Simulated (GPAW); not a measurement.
Records of electronic-structure calculations.

```json
{"subject": "How the form of the self-energy moves the gap of PtS2 (P-3m1)", "lattice_ang": [[3.5487, 0.0, 0.0], [-1.7744, 3.0733, 0.0], [0.0, 0.0, 5.5971]], "atoms": [["Pt", 0.0, 0.0, 0.0], ["S", 0.6667, 0.3333, 0.7797], ["S", 0.3333, 0.6667, 0.2203]], "method": "DFT, PBE, plane waves, PAW (and 3 further levels or steps)", "program": "GPAW 26.7.0", "settings_of_one_run": "cutoff 450 eV, GPAW PAW setups 1.2.1 data release, 3×3×2 k-mesh, nbands 402", "cost": "6 runs, 5.7 min in all on 4 MPI ranks of Arm Neoverse V1, shared host (the runs of this entry)", "notes": "The cell and positions are those that the Materials Project relaxed with its own functionals (PBE, PBE+U or r2SCAN), kept fixed. Limits: no spin polarisation; no spin-orbit coupling. Bands and cutoff are finite, so the gap is not at the basis limit. The miss can reach some tenths of an eV and take either sign; the mesh is an error of its own. The program warns of a poor linear fit in the extrapolation of some level, so the extrapolated values are rough. The 3×3×2 mesh is coarse for this cell, which bears on the long-range parts of exchange and screening. The runs have no spin polarisation. For a closed low-spin shell that is the natural state; where a d or f shell is open it is a constraint, and the gap is then not the crystal’s own.", "results": {"g0w0_godby_needs_plasmon_pole": "2.517 eV", "one_shot_hse06": "2.123 eV", "g0w0_extrapolated_in_the_cutoff": "2.650 eV", "one_shot_hartree_fock": "6.571 eV", "g0w0_full_frequency_hilbert_transform": "2.483 eV", "known_limits": "not at the basis limit; no spin polarisation; d states lean on the start; no spin-orbit coupling; coarse k mesh"}}
```

[Paths, hosts, dates, memory and timing lines, banners, echoed tables and standing remarks are left out of the program output.]

[Logs are printed without paths, hosts, clocks, repeated set-up lines and the standing remarks that a program may print on its own settings, such as how far it seeks lower states.]

[Runs of the session that timed out or met a known fault of the program may be left out.]

[Hosts, paths, dates, database ids (printed as entryN), source tags and the programs' standing remarks are cut or masked in the printed files.]
